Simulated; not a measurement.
# Lattice dynamics of SrVO3 (Pm-3m)

Wanted: phonon frequencies of SrVO3 (Pm-3m) and what follows from them.

Main program and level: unnamed code; DFT PBEsol, scalar-relativistic, plane waves, PAW; PAW set soft_1.

## 1. The structure

It takes space group Pm-3m (No. 221, cubic). The conventional cell has a = 3.841 Å, b = 3.841 Å, c = 3.841 Å, α = 90.00°, β = 90.00°, γ = 90.00°. Sr has 12 O at 2.72 Å nearest. Nearest to V lie 6 O at 1.92 Å. O has 2 V at 1.92 Å and 4 Sr at 2.72 Å nearest. Farther neighbours and most contacts between anions are not listed.

## 2. Bringing the structure to rest

Harmonic phonons are second derivatives at a point where the forces vanish, and they are wanted at zero stress, so atoms and cell are relaxed first.

input.yaml

```yaml
crystal:
  lattice:
    - [3.8409, 0.0, 0.0]
    - [0.0, 3.8409, 0.0]
    - [0.0, 0.0, 3.8409]
  atoms:
    - { symbol: Sr, position: [0.5, 0.5, 0.5] }
    - { symbol: V, position: [0.0, 0.0, 0.0], spin: 0.38 }
    - { symbol: O, position: [0.5, 0.0, 0.0] }
    - { symbol: O, position: [0.0, 0.5, 0.0] }
    - { symbol: O, position: [0.0, 0.0, 0.5] }
kpoints:
  mp_grid: { grid: [10, 10, 10] }
hamiltonian:
  xc: pbesol
  pseudopotentials: { kind: paw, paw: { folder: soft_1 }, xc_functional: pbe }
scf:
  occupations: { method: gaussian, width: 0.1 }
output:
  forces: true
  stress: true
  eigenvalues: true
  populations: true
  write_density: true
  write_potential: true
  elf: true
  volumetric_format: npy
magnetization:
  spin_polarized: true
relax:
  adjacent_minimum: "off"
  f_tol: 0.005
  max_steps: 80
  cell: { stress_tol: 0.05 }
```

Launch:

```sh
> dft run input.yaml --threads 4 --pin off --max-ram 10240MiB --backend cpu --events-out ev --progress --plain --runs-dir out
```

Numbers of over 12 decimals in the logs are rounded to 6 here.

Log:

```text
Engine: dft, aarch64-unknown-linux-gnu
Pseudopotentials: kind: paw
Pseudopotential: Sr, paw, valence charge 10, recommended cutoff 420 eV (normal), soft_1/Sr.paw
Pseudopotential: V, paw, valence charge 13, recommended cutoff 420 eV (normal), soft_1/V.paw
Pseudopotential: O, paw, valence charge 6, recommended cutoff 420 eV (normal), soft_1/O.paw
Functional definition: PBEsol
  exchange = pbesol_x
  correlation = pbesol_c
Crystal: 5 atoms, lattice volume = 56.663 Å³
Basis set: ecut = 420 eV, 1141 PW (Γ), exchange–correlation on 54×54×54 points (8 copies of the dense FFT grid, shifted against one another)
Bands: 26, of which v1, the nominal top of the filled ones, is band 21 counted from 1 (20 counted from 0)
Symmetry: 48 space group operations
Space group: Pm-3m (ITA 221), of the structure as read, at distance tolerance 3.8e-5 Å
Magnetic group: BNS 221.92 (UNI 1594), of the structure as read, at distance tolerance 3.8e-5 Å
k-points: 56 of 1000
Non-local potential: Sr, projectors of the file, l = 0: 3, l = 1: 2, l = 2: 2
Non-local potential: V, projectors of the file, l = 0: 3, l = 1: 2, l = 2: 3, l = 3: 1
Non-local potential: O, projectors of the file, l = 0: 2, l = 1: 2, l = 2: 1
PAW form: soft (Blöchl's): semilocal exchange-correlation on the pseudo side does not see the compensation charge
PAW frozen core: Sr, regenerated for the run's functional, and the local potential with it (the file was generated under x = pbe(κ = 0.804, μ = 0.219515), c = pbe(β = 0.066725))
PAW frozen core: V, regenerated for the run's functional, and the local potential with it (the file was generated under x = pbe(κ = 0.804, μ = 0.219515), c = pbe(β = 0.066725))
PAW frozen core: O, regenerated for the run's functional, and the local potential with it (the file was generated under x = pbe(κ = 0.804, μ = 0.219515), c = pbe(β = 0.066725))
PAW one-centre angular grid: Sr, 110 points (default); XC on 64 Gauss nodes
PAW one-centre angular grid: V, 590 points (default); XC on 64 Gauss nodes
PAW one-centre angular grid: O, 110 points (default); XC on 64 Gauss nodes
Initial density: superposition of atomic densities (chi_scale 0.1, normalization cell, long waves kept (reshape's long-wave potential 0.00 eV rms))
Starting moments: Σ|m| = 0.38 μB on 1 of 5 sites
Initial wavefunctions: pseudopotential atomic-orbital guess
Functional: x = pbesol(κ = 0.804, μ = 0.123457), c = pbesol(β = 0.046)
SCF iter   1: F=—  HF=-8067.676689 eV  |F-HF|=—  |Δ(HF+E_count)|=         —  Δρ=2.80e-2 (↑2.80e-2 ↓2.70e-2)  dr2=1.68e0  dr2_m=3.99e-3  M=0.326 μB ∫|m|=0.338 μB  β_m=0.30  ethr=3.10e-3  ⟨swp⟩=7.2  Hψ=14442  notcnv=0
Mixer restart at iter 1: flushing history
preconditioner: auto → Kerker (q_TF=auto, 2.585 Å⁻¹)  [metal: Δε(μ)=0.015 eV  Ē_g=13.012 eV  σ=0.100 eV  W_gap=0.08  n_scr=18 (ndim 8)  ℏωp=27.5 eV  f_vac=0.000  D(μ)=1.39/eV (n_scr^D=6)]
spin=Collinear: Kerker preconditioning applied to the charge; magnetization (m = ρ↑ − ρ↓) channel mixes plain (no charge-response kernel on spin).
SCF iter   2: F=—  HF=-8066.965092 eV  |F-HF|=—  |Δ(HF+E_count)|=   7.12e-1  Δρ=1.91e-2 (↑1.91e-2 ↓1.89e-2)  dr2=8.49e-1  dr2_m=1.79e-3  M=0.325 μB ∫|m|=0.342 μB  β_m=0.57  ethr=3.10e-3  ⟨swp⟩=2.1  Hψ=4333  notcnv=0  defer=123
SCF iter   3: F=—  HF=-8066.684056 eV  |F-HF|=—  |Δ(HF+E_count)|=   2.81e-1  Δρ=6.68e-3 (↑6.42e-3 ↓6.68e-3)  dr2=1.16e-1  dr2_m=8.04e-5  M=0.321 μB ∫|m|=0.337 μB  β_m=0.78  ethr=2.07e-3  ⟨swp⟩=2.4  Hψ=5505  notcnv=0  defer=123
SCF iter   4: F=—  HF=-8066.721921 eV  |F-HF|=—  |Δ(HF+E_count)|=         —  Δρ=2.38e-3 (↑1.88e-3 ↓2.38e-3)  dr2=9.79e-3  dr2_m=3.75e-4  M=0.299 μB ∫|m|=0.311 μB  β_m=0.78  ethr=2.84e-4  ⟨swp⟩=2.1  Hψ=5408  notcnv=0  defer=123
Mixer restart at iter 4: flushing history
SCF iter   5: F=—  HF=-8066.721520 eV  |F-HF|=—  |Δ(HF+E_count)|=   4.00e-4  Δρ=1.31e-3 (↑1.31e-3 ↓1.13e-3)  dr2=2.41e-3  dr2_m=1.02e-4  M=0.294 μB ∫|m|=0.305 μB  β_m=0.89  ethr=2.39e-5  ⟨swp⟩=1.5  Hψ=3625  notcnv=0  defer=120
SCF iter   6: F=—  HF=-8066.722461 eV  |F-HF|=—  |Δ(HF+E_count)|=   9.41e-4  Δρ=6.22e-4 (↑5.56e-4 ↓6.22e-4)  dr2=5.30e-4  dr2_m=2.27e-6  M=0.290 μB ∫|m|=0.301 μB  β_m=0.79  ethr=5.88e-6  ⟨swp⟩=2.0  Hψ=5582  notcnv=0  defer=120
SCF iter   7: F=—  HF=-8066.722440 eV  |F-HF|=—  |Δ(HF+E_count)|=   2.10e-5  Δρ=1.92e-4 (↑1.92e-4 ↓1.36e-4)  dr2=7.31e-5  dr2_m=9.30e-7  M=0.288 μB ∫|m|=0.299 μB  β_m=0.90  ethr=1.29e-6  ⟨swp⟩=2.0  Hψ=5113  notcnv=0  defer=120
SCF iter   8: F=—  HF=-8066.721978 eV  |F-HF|=—  |Δ(HF+E_count)|=   4.62e-4  Δρ=8.96e-5 (↑8.52e-5 ↓8.96e-5)  dr2=1.60e-5  dr2_m=4.85e-9  M=0.288 μB ∫|m|=0.298 μB  β_m=0.95  ethr=1.78e-7  ⟨swp⟩=2.6  Hψ=5139  notcnv=0  defer=120
SCF iter   9: F=—  HF=-8066.721981 eV  |F-HF|=—  |Δ(HF+E_count)|=   2.50e-6  Δρ=3.19e-5 (↑2.48e-5 ↓3.19e-5)  dr2=1.53e-6  dr2_m=1.88e-8  M=0.288 μB ∫|m|=0.298 μB  β_m=0.94  ethr=3.90e-8  ⟨swp⟩=2.4  Hψ=4958  notcnv=0  defer=120
SCF iter  10: F=—  HF=-8066.721981 eV  |F-HF|=—  |Δ(HF+E_count)|=   4.32e-7  Δρ=8.51e-6 (↑5.17e-6 ↓8.51e-6)  dr2=1.01e-7  dr2_m=2.53e-9  M=0.288 μB ∫|m|=0.298 μB  β_m=0.96  ethr=3.72e-9  ⟨swp⟩=2.0  Hψ=4058  notcnv=0  defer=120
SCF iter  11: F=—  HF=-8066.721981 eV  |F-HF|=—  |Δ(HF+E_count)|=   3.90e-8  Δρ=1.69e-6 (↑1.40e-6 ↓1.69e-6)  dr2=4.68e-9  dr2_m=2.72e-10  M=0.288 μB ∫|m|=0.298 μB  β_m=0.98  ethr=2.46e-10  ⟨swp⟩=2.0  Hψ=4977  notcnv=0  defer=120
SCF iter  12: F=-8066.721981 eV  HF=-8066.721981 eV  |F-HF|=4.61e-10  |Δ(HF+E_count)|=  6.71e-10  Δρ=3.54e-7 (↑3.54e-7 ↓3.39e-7)  dr2=5.83e-10  dr2_m=2.41e-13  M=0.288 μB ∫|m|=0.298 μB  ethr=1.14e-11  ⟨swp⟩=11.3  Hψ=19499  notcnv=0
SCF 1 converged in 12 iterations: F = -8066.721981 eV  dr2 = 5.83e-10
  greatest PAW one-centre occupation: 1.000 electrons in one spin orbital (limit 2), on the V atom at site 1 (counted from 0), in its partial waves of l = 0
relax step   1: F+E_penalty+E_count = -8066.72198097 eV  Δ(F+E_penalty+E_count) = +0.000e0 eV  max|allowed force component| = 1.164e-29 eV/Å  Δτ_max = 0.0000 Å  P = -4.429 GPa  Ω = 56.663 Å³  (12 SCF iters, dr2 threshold 1.00e-7 eV, accepted)
Crystal: 5 atoms, lattice volume = 55.601 Å³
Basis set: ecut = 420 eV, 1045 PW (Γ), exchange–correlation on 54×54×54 points (8 copies of the dense FFT grid, shifted against one another)
Initial density: handed on by an earlier stage of this run
Starting moments: Σ|m| = 0.38 μB on 1 of 5 sites; this step starts from the density that it was given
Initial wavefunctions: those handed on with the density
iter 1 solved again at ethr=2.12e-5 eV; its pass at ethr=3.10e-3 eV (dr2=8.70e-3 eV) is discarded
[...]
SCF iter   5: F=—  HF=-8066.744043 eV  |F-HF|=—  |Δ(HF+E_count)|=   3.76e-5  Δρ=4.14e-5 (↑2.32e-5 ↓4.14e-5)  dr2=3.39e-6  dr2_m=6.66e-8  M=0.273 μB ∫|m|=0.281 μB  β_m=0.93  ethr=1.64e-8  ⟨swp⟩=2.1  Hψ=5254  notcnv=0
SCF iter   6: F=—  HF=-8066.744047 eV  |F-HF|=—  |Δ(HF+E_count)|=   3.88e-6  Δρ=1.15e-5 (↑1.15e-5 ↓9.35e-6)  dr2=2.66e-7  dr2_m=9.42e-10  M=0.273 μB ∫|m|=0.281 μB  β_m=0.96  ethr=8.27e-9  ⟨swp⟩=2.1  Hψ=5258  notcnv=0
SCF iter   7: F=-8066.744047 eV  HF=-8066.744047 eV  |F-HF|=1.67e-8  |Δ(HF+E_count)|=   3.86e-7  Δρ=3.11e-6 (↑3.11e-6 ↓2.74e-6)  dr2=2.32e-8  dr2_m=3.63e-11  M=0.273 μB ∫|m|=0.281 μB  ethr=6.50e-10  ⟨swp⟩=7.1  Hψ=20425  notcnv=0
SCF 3 converged in 7 iterations: F = -8066.744047 eV  dr2 = 2.32e-8
relax step   3: F+E_penalty+E_count = -8066.74404717 eV  Δ(F+E_penalty+E_count) = -1.241e-3 eV  max|allowed force component| = 5.246e-30 eV/Å  Δτ_max = 0.0000 Å  P = +0.028 GPa  Ω = 55.377 Å³  energy of the carried Pulay correction = +4.047e-3 eV  (7 SCF iters, dr2 threshold 5.00e-7 eV, accepted)
[...]
relax step   4: F+E_penalty+E_count = -8066.74041341 eV  Δ(F+E_penalty+E_count) = +3.634e-3 eV  max|allowed force component| = 3.800e-30 eV/Å  Δτ_max = 0.0000 Å  P = -0.079 GPa  Ω = 55.377 Å³  stress off target by 7.89e-2 GPa  SCF on the basis re-selected at this cell (its energy is not comparable with the rows above)  (9 SCF iters)
[...]
relax step   5: F+E_penalty+E_count = -8066.74048820 eV  Δ(F+E_penalty+E_count) = -7.479e-5 eV  max|allowed force component| = 8.914e-30 eV/Å  Δτ_max = 0.0000 Å  P = +0.000 GPa  Ω = 55.355 Å³  energy of the carried Pulay correction = +6.947e-5 eV  (7 SCF iters, dr2 threshold 1.56e-8 eV, accepted)
iter 1 solved again at ethr=2.12e-6 eV; its pass at ethr=3.10e-3 eV (dr2=8.71e-4 eV) is discarded
SCF iter   1: F=—  HF=-8066.740432 eV  |F-HF|=—  |Δ(HF+E_count)|=         —  Δρ=1.58e-6 (↑1.58e-6 ↓1.47e-6)  dr2=2.96e-9  dr2_m=2.29e-11  M=0.272 μB ∫|m|=0.281 μB  β_m=0.65  ethr=2.12e-6  ⟨swp⟩=3.5  Hψ=21893  notcnv=0
eigensolver tolerance schedule: the retry pair's looser diagonalisation over-reported the residual by 293778.35 of it (diagonalisation noise at an unbounded share of the residual, at the tolerance the schedule requests for it); recorded, not acted on — ethr = c·dr2/N_el stays at c = 1.0e-1
preconditioner: auto → Kerker (q_TF=auto, 2.430 Å⁻¹)  [metal: Δε(μ)=0.013 eV  Ē_g=12.306 eV  σ=0.100 eV  W_gap=0.08  n_scr=18 (ndim 8)  ℏωp=27.8 eV  f_vac=0.000  D(μ)=1.69/eV (n_scr^D=18)]
spin=Collinear: Kerker preconditioning applied to the charge; magnetization (m = ρ↑ − ρ↓) channel mixes plain (no charge-response kernel on spin).
SCF iter   2: F=—  HF=-8066.740435 eV  |F-HF|=—  |Δ(HF+E_count)|=   2.92e-6  Δρ=6.30e-7 (↑6.30e-7 ↓6.21e-7)  dr2=4.22e-10  dr2_m=3.51e-12  M=0.272 μB ∫|m|=0.281 μB  β_m=0.43  ethr=7.23e-12  ⟨swp⟩=4.8  Hψ=9824  notcnv=0
SCF iter   3: F=—  HF=-8066.740435 eV  |F-HF|=—  |Δ(HF+E_count)|=  1.82e-11  Δρ=4.42e-7 (↑4.42e-7 ↓4.22e-7)  dr2=1.67e-10  dr2_m=1.42e-12  M=0.272 μB ∫|m|=0.281 μB  β_m=0.71  ethr=1.03e-12  ⟨swp⟩=2.1  Hψ=4034  notcnv=0
SCF iter   4: F=—  HF=-8066.740435 eV  |F-HF|=—  |Δ(HF+E_count)|=  1.12e-10  Δρ=9.94e-8 (↑9.94e-8 ↓9.75e-8)  dr2=2.57e-11  dr2_m=2.67e-14  M=0.272 μB ∫|m|=0.281 μB  β_m=0.79  ethr=1.00e-12  ⟨swp⟩=1.4  Hψ=2995  notcnv=0
SCF iter   5: F=—  HF=-8066.740435 eV  |F-HF|=—  |Δ(HF+E_count)|=  2.64e-11  Δρ=1.43e-7 (↑1.40e-7 ↓1.43e-7)  dr2=7.10e-11  dr2_m=1.40e-14  M=0.272 μB ∫|m|=0.281 μB  β_m=0.89  ethr=1.00e-12  ⟨swp⟩=1.0  Hψ=2912  notcnv=0
SCF iter   6: F=-8066.740435 eV  HF=-8066.740435 eV  |F-HF|=6.37e-12  |Δ(HF+E_count)|=  1.18e-11  Δρ=6.67e-8 (↑6.55e-8 ↓6.67e-8)  dr2=7.98e-12  dr2_m=1.41e-14  M=0.272 μB ∫|m|=0.281 μB  ethr=1.00e-12  ⟨swp⟩=4.8  Hψ=12695  notcnv=0
SCF 6 converged in 6 iterations: F = -8066.740435 eV  dr2 = 7.98e-12
relax step   6: F+E_penalty+E_count = -8066.74043512 eV  Δ(F+E_penalty+E_count) = +5.308e-5 eV  max|allowed force component| = 3.320e-29 eV/Å  Δτ_max = 0.0000 Å  P = -0.001 GPa  Ω = 55.355 Å³  stress off target by 7.65e-4 GPa  SCF on the basis re-selected at this cell (its energy is not comparable with the rows above)  (6 SCF iters)
basis re-selected at this cell: Δ(F+E_penalty+E_count) = +5.308e-5 eV, ΔP = -0.001 GPa vs the last step (what re-selecting the basis moved, of the pressure what is left beyond the Pulay correction that the steps carried, after the strain that the cell walked since its last selection, with what the two solves' SCF thresholds leave and, on support functions, any second-order correction that the steps lacked; it is no m [...]
SCF converged after 6 iterations
Magnetization: 0.2723 μB (20.6361 up, 20.3639 down)
Absolute magnetization: 0.2815 μB (∫|ρ↑−ρ↓|, with the PAW one-centre terms)
Spin contamination: 0.0009 ħ² per cell (⟨S²⟩ above its minimum at these occupations)
Per-site moments (μB) at R_I (Å): [(0.000429094, 1.111634), (0.200082, 0.786044), (0.000666271, 0.786044), (0.000666271, 0.786044), (0.000666271, 0.786044)]
Free energy (F): -8066.740435 eV
Harris-Foulkes:  -8066.740435 eV  (|F-HF|=6.37e-12)
Internal energy: -8066.732003 eV  (E = F + TS)
E sigma→0 (E₀):  -8066.736219 eV
Entropy (-TS):   -0.008432 eV (-1.686 meV/atom)
Fermi energy:    12.799945 eV
--- Per-component energies (eV) ---
  E_band       = -209.887071
  E_kinetic    = 1036.860504
  E_local      = -2701.760627  (includes V_loc(G=0)·N_el)
  E_nonlocal   = 470.636297
  E_hartree    = 970.749388
  E_xc         = -503.397996
  E_vxc        = -577.162922  (∫ρ·V_xc dr)
  E_paw        = -4206.864609  (= ΣΔE_a)
  E_vpaw       = -379.962679  (= ΣTr[D̂ρ^β])
  E_aug_tail   = 0.003563  (compensation charges beyond the density's cutoff)
  E_ewald      = -3133.348413
  E_core_change = 0.389891  (= ΣΔE_core)
  E_smearing   = -0.008432  (= −TS)
  E_closure    = 0.000000  (closes the sum)
  Σ components = -8066.740435   (vs F -8066.740435, Δ=0.00e0)
--- Forces (eV/Å), atoms counted from 1 ---
  atom   1  Sr     0.00000000    -0.00000000    -0.00000000
  atom   2  V     -0.00000000    -0.00000000     0.00000000
  atom   3  O      0.00000000     0.00000000     0.00000000
  atom   4  O     -0.00000000     0.00000000     0.00000000
  atom   5  O      0.00000000    -0.00000000    -0.00000000
  max |Σ_I F_I| component: 1.49e-29 eV/Å
--- Stress (GPa, compression-positive) ---
       -0.000765      -0.000000      -0.000000
       -0.000000      -0.000765      -0.000000
       -0.000000      -0.000000      -0.000765
  P = ⅓ Tr σ = -0.0008 GPa (-0.008 kbar)
--- Band table (eV; the first three rows and the last of 112) ---
  k-point 0 ↑: bands = [... 17 lower, 10.3279, 10.3279, 10.3279, 11.6518, 11.6518, 11.6518, 14.1063, 14.1063, ... 1 higher]
  k-point 1 ↑: bands = [... 17 lower, 9.9741, 10.2257, 10.2257, 11.6638, 11.9495, 11.9495, 14.1098, 14.4643, ... 1 higher]
  k-point 2 ↑: bands = [... 17 lower, 9.2673, 10.0786, 10.0786, 11.6955, 12.5444, 12.5444, 14.1168, 15.1885, ... 1 higher]
  k-point 55 ↓: bands = [... 17 lower, 10.6952, 10.6952, 10.6952, 14.5560, 14.5560, 14.5560, 18.0049, 18.0049, ... 1 higher]
--- Relaxed structure (4 steps of the walk, 4 accepted, 2 SCFs on fresh bases) ---
  F+E_penalty+E_count = -8066.74043512 eV   max|allowed force component| = 3.320e-29 eV/Å   (the final SCF, on the basis selected at the relaxed cell)
  cell:  # Å, volume = 55.3553 Å³
    - [3.811123, 0, 0.0]
    - [0, 3.811123, 0.0]
    - [0, 0.0, 3.811123]
  atoms:
    - { symbol: Sr, position: [0.500000, 0.500000, 0.500000] }
    - { symbol: V, position: [0, 0, 0] }
    - { symbol: O, position: [0.500000, 0, 0] }
    - { symbol: O, position: [0, 0.500000, 0] }
    - { symbol: O, position: [0, 0, 0.500000] }
--- Löwdin populations: 5 sites ---
  site symbol       q [e]    m [muB]
     0     Sr      8.2566     0.0001
     1      V     11.8056     0.2700
     2      O      6.8623    -0.0004
     3      O      6.8623    -0.0004
     4      O      6.8623    -0.0004
  spilling = 0.008561 (of n_electrons = 41.000000)
```

It took 17 s on 4 threads of Arm Neoverse V2, shared host; peak memory 0.51 GiB; 64 s of CPU time.

The steps of the relaxation:

```
step  energy less that of the first step (eV)  largest force component (eV/Å)  pressure (GPa)  volume (Å³)
   1                                   0.0000                          0.0000           -4.43        56.66
   2                                  -0.0208                          0.0000           -0.79        55.60
   3                                  -0.0221                          0.0000            0.03        55.38
  4*                                  -0.0184                          0.0000           -0.08        55.38
   5                                  -0.0185                          0.0000            0.00        55.36
  6*                                  -0.0185                          0.0000            0.00        55.36
```

Relaxation steps marked * repeat the geometry before them on a plane-wave basis chosen anew for their cell, so energy and pressure can jump there.

Forces are held to the 48 operations that the run works with; a distortion that breaks them can't arise in this run.

```
conventional cell, symmetrised  before  after  change
                         a (Å)   3.841  3.811  -0.8 %
                         b (Å)   3.841  3.811  -0.8 %
                         c (Å)   3.841  3.811  -0.8 %
              volume (Å³/atom)   11.33  11.07  -2.3 %
```

Numbers from this step:

```
magnetization          : 0.2723 μB
absolute magnetization : 0.2815 μB
site moments           : 4.29e-4, 0.2001, 6.66e-4, 6.66e-4, 6.66e-4 μB
pressure               : -7.65e-4 GPa
volume per atom        : 11.07 Å³
gap on the k-mesh      : 0 eV
```

Spin density in the ac plane at fractional y = 0.000, with atoms of V and O within 0.2 Å of it.

Values in e/Å³, 14 rows by 14 columns, each cell a mean:
```
 0.22  0.16  0.05  0.01  0.00  0.00  0.00  0.00  0.00  0.00  0.00  0.01  0.08  0.18
 0.08  0.08  0.04  0.01  0.00  0.00  0.00  0.00  0.00  0.00  0.00  0.02  0.06  0.08
 0.00  0.02  0.02  0.01  0.00  0.00  0.00  0.00  0.00  0.00  0.00  0.01  0.02  0.01
 0.00  0.00  0.00  0.00  0.00  0.00  0.00  0.00  0.00  0.00  0.00  0.00  0.00  0.00
 0.00  0.00  0.00  0.00  0.00  0.00  0.00  0.00  0.00  0.00  0.00  0.00  0.00  0.00
-0.01  0.00  0.00  0.00  0.00  0.00  0.00  0.00  0.00  0.00  0.00  0.00  0.00  0.00
 0.00  0.00  0.00  0.00  0.00  0.00  0.00  0.00  0.00  0.00  0.00  0.00  0.00  0.00
-0.01  0.00  0.00  0.00  0.00  0.00  0.00  0.00  0.00  0.00  0.00  0.00  0.00  0.00
-0.01  0.00  0.00  0.00  0.00  0.00  0.00  0.00  0.00  0.00  0.00  0.00  0.00  0.00
 0.00  0.00  0.00  0.00  0.00  0.00  0.00  0.00  0.00  0.00  0.00  0.00  0.00  0.00
 0.00  0.01  0.01  0.01  0.00  0.00  0.00  0.00  0.00  0.00  0.00  0.01  0.01  0.01
 0.04  0.05  0.03  0.01  0.00  0.00  0.00  0.00  0.00  0.00  0.00  0.02  0.04  0.05
 0.19  0.14  0.05  0.01  0.00  0.00  0.00  0.00  0.00  0.00  0.00  0.02  0.08  0.16
 0.30  0.19  0.04  0.00  0.00 -0.01 -0.01  0.00 -0.01  0.00  0.00  0.00  0.08  0.22
```
Columns run along a (3.8 Å), rows up along c (3.8 Å). Atoms in or near the plane, at fractional coordinates: V at (0.00, 0.00), O at (0.50, 0.00), O at (0.00, 0.50).

Electrostatic potential energy in the ac plane at fractional y = 0.000, with atoms of V and O within 0.2 Å of it. With pseudopotentials it is smooth inside the atoms' cores, unlike the true potential.

Ten even steps from '_' (-31 eV) to '@' (15 eV), each cell a mean:
```
____..++##--____..++##--____
____--##%%**--::==##%%++..__
--==**%%@@@@%%%%@@@@@@%%++--
####%%@@@@@@@@@@@@@@@@@@%%##
--++%%@@@@@@@@@@@@@@@@@@##++
__..**@@@@@@@@@@@@@@@@@@==..
____==@@@@@@@@@@@@@@@@%%::__
__..++@@@@@@@@@@@@@@@@%%--__
::==%%@@@@@@@@@@@@@@@@@@**--
**##@@@@@@@@@@@@@@@@@@@@%%##
==++##@@@@@@@@@@@@@@@@%%##++
__..==##@@%%++==**%%%%**--..
____..++##==..__..++##==____
______==**::______--##--____
```
Columns run along a (3.8 Å; values clipped at the 3rd and 97th percentile), rows up along c (3.8 Å). Atoms in or near the plane, at fractional coordinates: V at (0.00, 0.00), O at (0.50, 0.00), O at (0.00, 0.50).

Valence density in the ac plane at fractional y = 0.000, with atoms of V and O within 0.2 Å of it. It is the smooth field of the valence electrons, not physical close to the nuclei.

Ten even steps from '0' (0 e/Å³) to '9' (15 e/Å³), each cell a mean:
```
75100134210026
32000011100012
00000000000000
00000000000000
11000000000001
32000000000012
53100000000014
42100000000013
11000000000001
00000000000000
00000000000000
21000011000001
64100123210025
96200145310037
```
Columns run along a (3.8 Å), rows up along c (3.8 Å). Atoms in or near the plane, at fractional coordinates: V at (0.00, 0.00), O at (0.50, 0.00), O at (0.00, 0.50).

In this step the volume went from 11.33 to 11.07 Å³/atom.

(Part 1 of 4 ends here.)

[Logs are printed without paths, hosts, clocks, repeated set-up lines and the standing remarks that a program may print on its own settings, such as how far it seeks lower states.]

[Hosts, paths, dates, database ids (printed as entryN), source tags and the programs' standing remarks are cut or masked in the printed files.]
